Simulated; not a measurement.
# Optical response of a layer of Na2H2Pt (model structure)

Aim: how much light one layer of Na2H2Pt (model structure) absorbs, and at which energies. The cell was made here by substitution or stacking, whether or not such a phase is known.

Program: an electronic-structure code. Level of theory: DFT, PBE, plane-wave PAW, default files, scalar-relativistic, independent-particle optical response without local fields. Results are calculated unless marked as measured.

This is a report of a sequence of runs, with most program output left out.

### Step 1. Starting point

The cell holds 5 atoms: 1 Pt, 2 Na and 2 H. Cell: a = 3.715 Å, b = 5.088 Å, c = 31.400 Å, α = 90.0°, β = 90.0°, γ = 43.1°. All Li replaced by Na in a single layer of Li2H2Pt. Vacuum lies along c. The height across the vacuum is the one that the program set for its solve, not the one typed.

### Step 2. Relaxation

The structure was built or cut out here, so it is relaxed before any spectrum is computed.

This step: DFT, PBE, plane-wave PAW, default files, scalar-relativistic, relaxation.

Input file input.yaml:

```yaml
crystal:
  lattice:
    - [3.71483072, 0.0, 0.0]
    - [3.71483072, 3.47635034, 0.0]
    - [0.0, 0.0, 19.30264638]
  atoms:
    - { symbol: Pt, position: [0.0, 0.0, 0.5] }
    - { symbol: Na, position: [0.0, 0.5, 0.41734644] }
    - { symbol: Na, position: [0.0, 0.5, 0.58265356] }
    - { symbol: H, position: [0.0, 0.0, 0.40156205] }
    - { symbol: H, position: [0.0, 0.0, 0.59843795] }
  periodic: [true, true, false]
kpoints:
  mp_grid: { grid: [10, 10, 1] }
scf:
  occupations: { method: fermi_dirac, width: 0.05 }
hamiltonian:
  xc: pbe
  pseudopotentials: { kind: paw }
output:
  forces: true
  stress: true
relax:
  f_tol: 0.02
  max_steps: 50
  cell: {}
```

Command:

```console
> dft run input.yaml --threads 4 --pin off --max-ram 8192MiB --backend cpu --events-out ev --progress --plain --runs-dir out
```

It took 21 s on 4 threads of Intel Xeon Platinum 8488C (Sapphire Rapids), shared host; peak memory 0.92 GiB.

With the open boundary the program solves in a cell lengthened to 31.4 Å along the normal; volumes below are of that cell.

The steps of the relaxation:

| step | energy less that of the first step (eV) | largest force component (eV/Å) | volume (Å³) |
| --- | --- | --- | --- |
| 1 | 0.0000 | 1.6947 | 405.51 |
| 2 | -0.4538 | 0.2971 | 404.49 |
| 3 | -0.4560 | 0.2874 | 404.86 |
| 4 | -0.4775 | 0.0425 | 405.64 |
| 5 | -0.4783 | 0.0039 | 404.70 |
| 6 | -0.4784 | 0.0031 | 404.05 |
| 7* | -0.4783 | 0.0031 | 404.05 |

Relaxation steps marked * repeat the geometry before them on a plane-wave basis chosen anew for their cell, so energy and pressure can jump there.

Forces are held to the 8 operations that the run works with; a distortion that breaks them can't arise in this run.

| cell as run | before | after | change |
| --- | --- | --- | --- |
| a (Å) | 3.715 | 3.667 | -1.3 % |
| b (Å) | 5.088 | 5.075 | -0.2 % |
| γ (°) | 43.10 | 43.74 | +1.5 % |

The atoms that moved most (Å, along periodic axes as changes of fractional coordinates times the final cell, across vacuum about the mean position):

| atom | dx | dy | dz | length |
| --- | --- | --- | --- | --- |
| H4 | 0.000 | 0.000 | 0.221 | 0.221 |
| H5 | 0.000 | 0.000 | -0.221 | 0.221 |
| Na3 | 0.000 | 0.000 | -0.098 | 0.098 |
| Na2 | 0.000 | 0.000 | 0.098 | 0.098 |

The relaxed structure:

```xyz
5
Lattice="3.6671 0.0000 0.0000 3.6671 3.5089 0.0000 0.0000 0.0000 31.4005" Properties=species:S:1:pos:R:3
Pt    0.0000    0.0000    9.6513
Na    1.8335    1.7545    8.1540
Na    1.8335    1.7545   11.1486
H     0.0000    0.0000    7.9724
H     0.0000    0.0000   11.3302
```

The relaxation ends with a largest force component of 0.0031 eV/Å.

### Step 3. Ground state and bands

First the ground state: is it a metal or has it a gap?

This step: DFT, PBE, plane-wave PAW, default files, scalar-relativistic, ground state.

The cell differs from the one that the last finished run ended in (c 31.400 → 18.360 Å).

Input file input.yaml:

```yaml
crystal:
  lattice:
    - [3.6670992971, 0.0, 0.0]
    - [3.6670992971, 3.5089250683, 0.0]
    - [0.0, 0.0, 18.36]
  atoms:
    - { symbol: Pt, position: [0.0, 0.0, 0.5] }
    - { symbol: Na, position: [0.0, 0.5, 0.418448642] }
    - { symbol: Na, position: [0.0, 0.5, 0.581551358] }
    - { symbol: H, position: [0.0, 0.0, 0.4085562307] }
    - { symbol: H, position: [0.0, 0.0, 0.5914437693] }
kpoints:
  mp_grid: { grid: [10, 10, 1] }
  band_path:
    path:
      - [0.0, 0.0, 0.0]
      - [0.0, 0.5, 0.0]
      - [-0.5, 0.0, 0.0]
      - [-0.5, -0.5, 0.0]
      - [0.0, 0.0, 0.0]
      - [-0.5, 0.0, 0.0]
    npoints: 12
scf:
  occupations: { method: fermi_dirac, width: 0.05 }
  n_extra_bands: 9
hamiltonian:
  xc: pbe
  pseudopotentials: { kind: paw }
output:
  forces: true
  stress: true
  populations: true
  write_bands: true
```

It took 4 s on 4 threads; peak memory 0.72 GiB; 14 s of CPU time.

Read-outs, printed or worked out from the files:

- free energy: -15528.8708 eV
- Fermi energy: 0.8063 eV
- electrons: 38
- symmetry operations: 8
- gap on the path: 0 eV

There are states at the Fermi level within the smearing, so the occupations stay smeared and the carriers get a Drude term.

The electronic bands at the labelled points (eV, zero at the Fermi level; # counts the bands kept):

| point | #4 | #5 | #6 | #7 | #8 | #9 | #10 | #11 |
| --- | --- | --- | --- | --- | --- | --- | --- | --- |
| Γ | -2.45 | -1.86 | -1.74 | -1.16 | 0.58 | 1.36 | 2.05 | 3.40 |
| halfway | -2.10 | -2.05 | -1.84 | -1.46 | 1.25 | 2.00 | 2.79 | 3.55 |
| X | -2.67 | -1.82 | -1.73 | -0.14 | -0.10 | 2.98 | 3.22 | 3.58 |
| halfway | -2.23 | -2.04 | -1.92 | -0.09 | 0.82 | 3.60 | 3.82 | 4.26 |
| S | -2.46 | -2.38 | -0.64 | 0.40 | 1.79 | 1.83 | 5.16 | 5.28 |
| halfway | -2.18 | -2.01 | -1.97 | -0.43 | 0.74 | 3.37 | 3.65 | 4.06 |
| Y | -2.65 | -1.72 | -1.55 | -0.49 | -0.31 | 2.69 | 3.00 | 3.31 |
| halfway | -2.17 | -2.10 | -1.73 | -1.36 | 1.18 | 1.92 | 2.72 | 3.00 |
| Γ | -2.45 | -1.86 | -1.74 | -1.16 | 0.58 | 1.36 | 2.05 | 3.40 |
| halfway | -2.13 | -2.04 | -1.81 | -1.70 | 1.86 | 2.54 | 3.47 | 3.69 |
| S | -2.46 | -2.38 | -0.64 | 0.40 | 1.79 | 1.83 | 5.16 | 5.28 |

### Step 4. Spectrum

With the density converged, the vertical transitions are summed over the zone.

This step: DFT, PBE, plane-wave PAW, default files, scalar-relativistic, independent-particle optical response without local fields.

input.yaml, the sections that differ from step 3:

```yaml
kpoints:
  mp_grid: { grid: [14, 14, 1] }
scf:
  occupations: { method: fermi_dirac, width: 0.05 }
output:
  optics:
    e_range: [0, 12]
    de: 0.05
    sigma: 0.15
    drude_damping: 0.05
    nscf_kmesh: { grid: [20, 20, 1] }
    bands: { spectra_wanted_up_to: 12 }
# crystal, hamiltonian: as in step 3
```

Wall time 61 s (4 threads); peak memory 3 GiB.

Numbers from this step:

- strongest absorbance peak: 9.191 eV
- peak absorbance: 7.837 %
- bands summed: 68
- spectra valid up to: 17.71 eV
- program's estimate of the k-sum error in Im epsilon: 0.03 %
- electrons in the f-sum: 13.75

The absorbance of the free sheet has structure finer than the step of the table below, so its rows give means over 0.5 eV, whole bins alone (the curve runs from 0.3 to 12 eV). Peaks (eV: height): E ∥ x 1.75: 7.54, 2.50: 3.64, 6.10: 5.56, 7.90: 6.98, 9.20: 7.83, 10.00: 6.64, 10.55: 6.55; E ∥ y 6.25: 5.27, 8.00: 7.69, 9.10: 5.88, 10.50: 7.21, 10.95: 7.04.

The absorbance of the free sheet by photon energy; means over each step:

| photon energy (eV) | E ∥ x (%) | E ∥ y (%) |
| --- | --- | --- |
| 1.0 | 4.99 | 5.39 |
| 1.5 | 5.56 | 5.02 |
| 2.0 | 4.85 | 2.78 |
| 2.5 | 3.32 | 2.09 |
| 3.0 | 2.49 | 1.92 |
| 3.5 | 1.95 | 1.87 |
| 4.0 | 1.61 | 1.51 |
| 4.5 | 1.55 | 1.41 |
| 5.0 | 1.61 | 1.42 |
| 5.5 | 1.54 | 1.44 |
| 6.0 | 4.03 | 3.01 |
| 6.5 | 3.87 | 4.02 |
| 7.0 | 3.19 | 3.21 |
| 7.5 | 4.34 | 3.44 |
| 8.0 | 6.44 | 6.69 |
| 8.5 | 3.61 | 3.34 |
| 9.0 | 5.97 | 5.11 |
| 9.5 | 5.33 | 4.82 |
| 10.0 | 6.17 | 6.25 |
| 10.5 | 6.18 | 6.78 |
| 11.0 | 5.01 | 6.19 |
| 11.5 | 4.35 | 4.10 |

The Im polarisability per area has structure finer than the step of the table below, so its rows give means over 0.5 eV, whole bins alone (the curve runs from 0.3 to 12 eV). Peaks (eV: height): E ∥ x 0.80: 9.79, 1.75: 7.33; E ∥ y 3.50: 0.947, 6.20: 1.40, 7.95: 1.64, 9.10: 1.08, 10.50: 1.16, 10.95: 1.09.

Im polarisability per area against photon energy; means over each step:

| photon energy (eV) | E ∥ x (Å) | E ∥ y (Å) |
| --- | --- | --- |
| 1.0 | 8.43 | 9.18 |
| 1.5 | 6.13 | 5.66 |
| 2.0 | 4.15 | 2.29 |
| 2.5 | 2.16 | 1.35 |
| 3.0 | 1.35 | 1.03 |
| 3.5 | 0.894 | 0.856 |
| 4.0 | 0.646 | 0.605 |
| 4.5 | 0.549 | 0.501 |
| 5.0 | 0.512 | 0.451 |
| 5.5 | 0.446 | 0.417 |
| 6.0 | 1.10 | 0.810 |
| 6.5 | 0.976 | 1.02 |
| 7.0 | 0.740 | 0.745 |
| 7.5 | 0.950 | 0.745 |
| 8.0 | 1.35 | 1.41 |
| 8.5 | 0.694 | 0.641 |
| 9.0 | 1.11 | 0.940 |
| 9.5 | 0.934 | 0.838 |
| 10.0 | 1.03 | 1.05 |
| 10.5 | 0.987 | 1.09 |
| 11.0 | 0.754 | 0.945 |
| 11.5 | 0.622 | 0.585 |

The Re polarisability per area by photon energy:

| photon energy (eV) | E ∥ x (Å) | E ∥ y (Å) |
| --- | --- | --- |
| 0.50 | -6.93 | -19.5 |
| 0.75 | -0.632 | -10.1 |
| 1.00 | -2.08 | -6.75 |
| 1.25 | -1.76 | -4.92 |
| 1.50 | -0.440 | -5.40 |
| 1.75 | -2.18 | -4.73 |
| 2.00 | -3.87 | -3.60 |
| 2.25 | -2.30 | -2.63 |
| 2.50 | -1.62 | -1.88 |
| 2.75 | -1.75 | -1.48 |
| 3.00 | -1.50 | -1.42 |
| 3.25 | -1.11 | -0.927 |
| 3.50 | -0.851 | -0.783 |
| 3.75 | -0.692 | -0.738 |
| 4.00 | -0.504 | -0.567 |
| 4.25 | -0.312 | -0.372 |
| 4.50 | -0.178 | -0.253 |
| 4.75 | -0.0563 | -0.137 |
| 5.00 | 0.0825 | 0.0248 |
| 5.25 | 0.150 | 0.0923 |
| 5.50 | 0.309 | 0.207 |
| 5.75 | 0.673 | 0.438 |
| 6.00 | 0.892 | 0.869 |
| 6.25 | 0.0356 | 0.309 |
| 6.50 | 0.0817 | 0.0254 |
| 6.75 | 0.0698 | 0.0827 |
| 7.00 | 0.129 | 0.0913 |
| 7.25 | 0.329 | 0.213 |
| 7.50 | 0.635 | 0.465 |
| 7.75 | 0.440 | 0.698 |
| 8.00 | -0.105 | 0.0207 |
| 8.25 | -0.428 | -0.517 |
| 8.50 | -0.0495 | -0.135 |
| 8.75 | 0.242 | 0.224 |
| 9.00 | 0.351 | 0.211 |
| 9.25 | -0.278 | -0.134 |
| 9.50 | -0.172 | 0.0853 |
| 9.75 | 0.00102 | 0.112 |
| 10.00 | -0.193 | 8.8e-4 |
| 10.25 | -0.244 | -0.0959 |
| 10.50 | -0.304 | -0.253 |
| 10.75 | -0.518 | -0.370 |
| 11.00 | -0.428 | -0.526 |
| 11.25 | -0.439 | -0.621 |
| 11.50 | -0.452 | -0.510 |
| 11.75 | -0.406 | -0.423 |
| 12.00 | -0.362 | -0.383 |

### Step 5. Results

```
gap on the path           : 0 eV
strongest absorbance peak : 9.19 eV
peak absorbance           : 7.84 %
```

In words: At this level (PBE, independent particles) the Na2H2Pt sheet is metallic or nearly so and absorbs 2.9 % of green light at normal incidence (E ∥ x). In the base run the highest peak of the absorbance, the carriers’ rise at the lowest energies apart, is 7.8 % of normally incident light, at 9.19 eV (E ∥ x, up to 12 eV). The carriers' damping of 0.05 eV is typed, not computed; it shapes the response at the lowest energies. Spin-orbit coupling is left out although heavy atoms are present. In the base run the cell is 18.4 Å high, and the in-plane polarisability is (ε − 1) times that height over 4π; a run in another cell uses its own height. The Fermi-Dirac width of 0.05 eV acts as an electron temperature of 580 K in the carriers' term.

[Logs are printed without paths, hosts, clocks, repeated set-up lines and the standing remarks that a program may print on its own settings, such as how far it seeks lower states.]

[Hosts, paths, dates, database ids (printed as entryN), source tags and the programs' standing remarks are cut or masked in the printed files.]
